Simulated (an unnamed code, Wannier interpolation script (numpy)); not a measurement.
# Strain and the Hall conductivities of LaSb, part 2 of 2

How sensitive is the Hall response of LaSb to the lattice?

unnamed code; LDA, plane waves, spinors with spin–orbit coupling; Wannier interpolation.

So far. Step 7 (Berry-phase sums): The model follows the run's bands within 1.5 eV of the Fermi energy to 16 meV r.m.s. and 80 meV at worst, inside the 50 and 400 meV that were set as limits. Step 7 (Berry-phase sums): On the meshes from coarse to fine the spin Hall component z:xy at 300 K reads -72, -62 and -64 (hbar/e) S/cm. The last step changes it by about 3 %.

### 8. SCF on spinors, the unnamed code

Level of this step: LDA plane-wave DFT on spinors with spin-orbit coupling, PAW potentials (unnamed code).

The cell is changed (axial strain +0.040, counted from the unstrained cell), and the chain is run anew.

The cell differs from the one that the last finished run ended in (c 4.635 → 4.500 Å, α 60.0 → 61.0°, β 60.0 → 61.0°, γ 60.0 → 58.0°; other edges change by under 0.2 %).

Input file input.yaml:

```yaml
crystal:
  lattice:
    - [0.0, 3.18198429, 3.3748]
    - [3.18198429, 0.0, 3.3748]
    - [3.18198429, 3.18198429, 0.0]
  atoms:
    - { symbol: La, position: [0.0, 0.0, 0.0] }
    - { symbol: Sb, position: [0.5, 0.5, 0.5] }
kpoints:
  mp_grid: { grid: [6, 6, 6] }
  band_path:
    path:
      - [0.0, 0.0, 0.0]
      - [0.0, 0.5, 0.5]
      - [0.25, 0.75, 0.5]
      - [0.0, 0.5, 0.0]
      - [0.0, 0.0, 0.0]
      - [0.5, 0.5, 0.0]
    npoints: 15
scf:
  occupations: { method: fermi_dirac, width: 0.05 }
  n_extra_bands: 34
  max_iter: 120
hamiltonian:
  xc: lda
magnetization:
  noncollinear: true
  spin_orbit: true
output:
  write_bands: true
  eigenvalues: true
checkpoint:
  write: ck
```

Started as:

```sh
dft run input.yaml --threads 2 --pin off --max-ram 5120MiB --backend cpu --events-out ev --progress --plain --runs-dir out
```

Numbers of over 12 decimals in the logs are rounded to 6 here.

The program printed:

```text
[...]
Crystal: 2 atoms, lattice volume = 68.340 Å³
Basis set: ecut = 420 eV, 1339 PW (Γ)
Bands: 60, of which v1, the nominal top of the filled ones, is band 26 counted from 1 (25 counted from 0)
Symmetry: 16 space group operations + 16 with time reversal
[...]
k-points: 30 of 216
Projection manifold: j_resolved (fully-relativistic pseudo-atomic orbitals)
[...]
k-point 0: bands = [... 22 lower, 9.6822, 9.6822, 9.7751, 9.7751, 10.3673, 10.3673, 10.7228, 10.7228, ... 30 higher]
  k-point 1: bands = [... 22 lower, 8.7606, 8.7606, 8.9868, 8.9868, 10.6341, 10.6341, 10.8414, 10.8414, ... 30 higher]
  k-point 2: bands = [... 22 lower, 7.8912, 7.8912, 8.1424, 8.1424, 10.8835, 10.8835, 11.1855, 11.1855, ... 30 higher]
  k-point 29: bands = [... 22 lower, 8.9538, 8.9538, 9.1028, 9.1028, 9.4426, 9.4426, 11.3068, 11.3068, ... 30 higher]
[key lines of the parts left out:]
SCF converged after 8 iterations
Magnetization: |M| = 0.0000 μB,  M = (+0.0000, +0.0000, +0.0000) μB
Free energy (F): -12421.860729 eV
Fermi energy:    9.382373 eV
```

Run time: 34 s. Hardware: 2 threads of Arm Neoverse V1, shared host; peak memory 0.65 GiB.

Read from the output:

```
Fermi energy : 9.382 eV
```

The run, held to time reversal, converged; its Fermi energy lies at 9.38 eV on this program's zero.

### 9. Overlaps and projections

The Wannier step is made anew for this run.

Trial orbitals: La 6s, La 6p, La 5d, La 4f, Sb 5s and Sb 5p (40 spinor functions). The windows are counted from the Fermi energy of the run before: outer to 23.6 eV above it, frozen to 3.0 eV.

input.yaml, the sections that differ from step 8:

```yaml
kpoints:
  mp_grid: { grid: [6, 6, 6] }
checkpoint:
  read: ck
output:
  wannier:
    kmesh: [4, 4, 4]
    projections:
      - { species: La, l: s, shell: 6 }
      - { species: La, l: p, shell: 6 }
      - { species: La, l: d, shell: 5 }
      - { species: La, l: f, shell: 4 }
      - { species: Sb, l: s, shell: 5 }
      - { species: Sb, l: p, shell: 5 }
    seedname: w
    disentanglement:
      window: [0.21, 33.01]
      frozen_window: [0.21, 12.38]
      conv_tol: 1.0e-07
      mix: 1.0
    minimise: true
    conv_tol: 1.0e-05
    max_iter: 1500
    write_tb: true
# crystal, scf, hamiltonian, magnetization: as in step 8
```

The program printed:

```text
[...]
Crystal: 2 atoms, lattice volume = 68.340 Å³
Basis set: ecut = 420 eV, 1339 PW (Γ)
Bands: 60, of which v1, the nominal top of the filled ones, is band 26 counted from 1 (25 counted from 0)
Symmetry: 16 space group operations + 16 with time reversal
[...]
k-points: 30 of 216
Projection manifold: j_resolved (fully-relativistic pseudo-atomic orbitals)
[...]
k-point 0: bands = [... 22 lower, 9.6822, 9.6822, 9.7751, 9.7751, 10.3673, 10.3673, 10.7228, 10.7228, ... 30 higher]
  k-point 1: bands = [... 22 lower, 8.7606, 8.7606, 8.9868, 8.9868, 10.6340, 10.6340, 10.8414, 10.8414, ... 30 higher]
  k-point 2: bands = [... 22 lower, 7.8912, 7.8912, 8.1424, 8.1424, 10.8834, 10.8834, 11.1854, 11.1854, ... 30 higher]
  k-point 29: bands = [... 22 lower, 8.9538, 8.9538, 9.1028, 9.1028, 9.4426, 9.4426, 11.3067, 11.3067, ... 30 higher]
[...]
[key lines of the parts left out:]
SCF converged after 3 iterations
Magnetization: |M| = 0.0000 μB,  M = (+0.0000, +0.0000, +0.0000) μB
Free energy (F): -12421.860729 eV
Fermi energy:    9.382365 eV
```

Elapsed: 50 s, on 2 threads; peak memory 0.77 GiB.

Numbers from this step:

* gauge-invariant spread: 44.76 Å²
* total spread: 55.32 Å²
* line searches of the spread: 55
* subspace iterations: 39
* mean miss of frozen states between mesh points: 0.007337 eV

The run warns that some states missed the solver's threshold; the test on the path below shows whether that reached the model.

### 10. Sums over the zone

The script again builds its own model from the overlaps and sums it.

Input file berry.in:

```
seed = w
model = projections
fermi_energy = 9.38237
temperature = 300
threads = 2
electrons = 8
meshes = 16 16 16  32 32 32  48 48 48
reduce_mesh = true
outer_window = 0.21 32.56
frozen_window = 0.21 12.38
subspace_iterations = 15
spread_steps = 150
start = atomic
broadening = 0.1
bands_file = bands.tsv
path = 0 0 0  0 0.5 0.5  0.25 0.75 0.5  -0 0.5 0  0 0 0  0.5 0.5 0
check_window = 1.5
```

Started as:

```sh
python berry.py berry.in
```

The program printed:

```text
Wannier interpolation of Berry-phase quantities

 bands 92, functions 40, k-points 64 (4 4 4), neighbours 10
 states in the outer window: 64 to 72; frozen: 22 to 28
 subspace: Omega_I = 45.1794 A^2 after 15 iterations; least singular value of the projections 9.69e-02; spread descent 24 steps; share on the trial orbitals 0.9882
 total spread 76.9711 A^2
   n      centre (A)                     spread (A^2)
   1    0.0000    0.0000    0.0000     3.4943
   2    0.0000    0.0000    0.0000     3.4943
   3    0.0000    0.0000    0.0000     3.8669
   4    0.0000    0.0000    0.0000     3.8669
   5    0.0000    0.0000    0.0000     3.9447
   6    0.0000    0.0000    0.0000     3.9447
[...]
sums are averaged over 32 operations of the point group (16 with time reversal)
 Fermi level of the model for 8 electrons at 300 K: 9.4513 eV (+69 meV from the typed one)

 bands on the path within 1.5 eV of the Fermi level: miss against the run's own, r.m.s. 19.6 meV, largest 113 meV (994 levels)
 model ready after 14 s

 anomalous Hall conductivity at the Fermi level (S/cm)
   mesh            T = 0: yz          zx          xy    |  T: yz          zx          xy       seconds   points summed
   16   16   16          0.0         0.0         0.0  |         0.0         0.0         0.0       7.7      4096
   32   32   32          0.0         0.0         0.0  |         0.0         0.0         0.0       7.3      3776
   48   48   48          0.0         0.0         0.0  |         0.0         0.0         0.0      19.6     10432
 mesh 16 16 16: spin Hall z:xy x:yz y:zx    -237.3     -67.4     -81.1; orbital     343.4     -13.3     234.1; Nernst   0.000   0.000   0.000
 mesh 32 32 32: spin Hall z:xy x:yz y:zx    -226.5     -69.9     -82.6; orbital     290.2     -11.3     224.5; Nernst   0.000   0.000   0.000
 mesh 48 48 48: spin Hall z:xy x:yz y:zx    -236.4     -72.1     -82.5; orbital     312.4     -10.4     225.8; Nernst   0.000   0.000   0.000
 largest part removed by the averaging on the shifted mesh 16 16 16 (noise of model and mesh): ahc 0, shc 16, ohc 53

 at the Fermi level, T = 300 K: states below 8.000, density of states 0.333 /eV a cell
[...]
plasma energies xx yy zz (eV):    1.641    1.641    1.482
[...]
spin Hall conductivity ((hbar/e) S/cm); rows current, columns field
   x         0.0        0.0        0.0
             0.0        0.0      -72.1
             0.0       82.5        0.0
   y         0.0        0.0       72.1
             0.0        0.0        0.0
           -82.5        0.0        0.0
   z         0.0     -236.4        0.0
           236.4        0.0        0.0
             0.0        0.0        0.0
 orbital (atom-centred) Hall conductivity ((hbar/e) S/cm); rows current, columns field
   x         0.0        0.0        0.0
             0.0        0.0      -10.4
             0.0     -225.8        0.0
   y         0.0        0.0       10.4
             0.0        0.0        0.0
           225.8        0.0        0.0
   z         0.0      312.4        0.0
          -312.4        0.0        0.0
             0.0        0.0        0.0
[...]
done after 48 s
```

Wall time 49 s (2 threads); peak memory 0.45 GiB.

Counting electrons on the dense mesh moves the Fermi energy by +69 meV from the typed one; the mesh and smearing of the self-consistent run and the miss of the model all enter. All sums of the script use the moved value.

The model follows the run's bands within 1.5 eV of the Fermi energy to 20 meV r.m.s. and 113 meV at worst, inside the 50 and 400 meV that were set as limits.

On the meshes from coarse to fine the spin Hall component z:xy at 300 K reads -237, -226 and -236 (hbar/e) S/cm. The last step changes it by about 4 %.

### 11. The runs together

```csv
run,spin Hall conductivity ((hbar/e) S/cm),"miss along the path near the Fermi energy, r.m.s. (eV)",core-minutes
unstrained,-99,0.0167,3.4
volume strain +0.030,-64,0.0157,3.2
axial strain +0.040,-236,0.0196,4.4
```

The runs together, line z:xy. The spin Hall conductivity, z:xy by shift of the Fermi energy, zero at the neutral filling; values in (hbar/e) S/cm:

```csv
shift of the Fermi energy (eV),unstrained,volume strain +0.030,axial strain +0.040
-1.50,-112,-116,-218
-1.40,116,112,-53.8
-1.35,195,187,132
-1.25,311,298,333
-1.20,342,331,366
-1.10,378,369,403
-1.00,386,380,418
-0.95,378,374,416
-0.85,339,340,394
-0.75,264,269,339
-0.70,211,220,299
-0.60,100,122,185
-0.55,55.3,82.8,110
-0.45,-26.6,11.8,-30.1
-0.35,-120,-55.5,-156
-0.30,-168,-93.1,-228
-0.20,-200,-132,-328
-0.10,-156,-90,-340
-0.05,-122,-72.7,-298
0.00,-99.1,-63.9,-236
0.05,-84.7,-60,-178
0.10,-77.9,-59.1,-144
0.20,-74.5,-64.8,-121
0.30,-77.9,-69.6,-109
0.35,-75.9,-67.9,-102
0.45,-70.7,-64.6,-90.7
0.55,-67.6,-63.3,-84.5
0.60,-66.9,-63.4,-82.8
0.70,-67.1,-65.2,-81.9
0.75,-68,-67,-82.6
0.85,-71.8,-72.9,-87.1
0.95,-78.8,-83.1,-96.4
1.00,-84.2,-90.7,-102
1.10,-104,-118,-111
1.20,-148,-171,-122
1.25,-172,-200,-158
1.35,-210,-250,-275
1.40,-229,-281,-301
1.50,-294,-394,-343
```

The three components z:xy, x:yz and y:zx, in (ħ/e) S/cm:

```csv
run,z:xy,x:yz,y:zx
unstrained,-99,-99,-99
volume strain +0.030,-64,-64,-64
axial strain +0.040,-236,-72,-82
```

### 12. Outcome

| Property | Result |
| --- | --- |
| spin Hall conductivity z:xy, unstrained | -99 (hbar/e) S/cm |
| spin Hall conductivity z:xy, volume strain +0.030 | -64 (hbar/e) S/cm |
| spin Hall conductivity z:xy, axial strain +0.040 | -236 (hbar/e) S/cm |

**Reading.** The component that moves most, z:xy, spans -236 to -64 (ħ/e) S/cm over the 3 runs whose values stand. Atoms moved with the cell and were not relaxed. The key l_leaves_out is set in some of the runs alone, so the orbital Hall values in their logs rest on different operators. Some of the Wannier steps also ran the program's own minimisation, which adds to their cost and isn't used in the sums. Axial strain changes the main axis by the stated share at fixed volume. Only the intrinsic part is computed; wherever there are carriers, scattering adds side-jump and skew parts of either sign.

[Logs and program files are shortened in this print: banners, set-up blocks, solver, clock and traceback lines can be left out without a mark of their own.]

[Logs are printed without paths, hosts, clocks, repeated set-up lines and the standing remarks that a program may print on its own settings, such as how far it seeks lower states.]

[Hosts, paths, dates, database ids (printed as entryN), source tags and the programs' standing remarks are cut or masked in the printed files.]

[Where a cell is said to come from a database of computed structures, the database is the Materials Project.]

[Lattice constants of own cells that a recipe calls measured were typed without a cited source.]
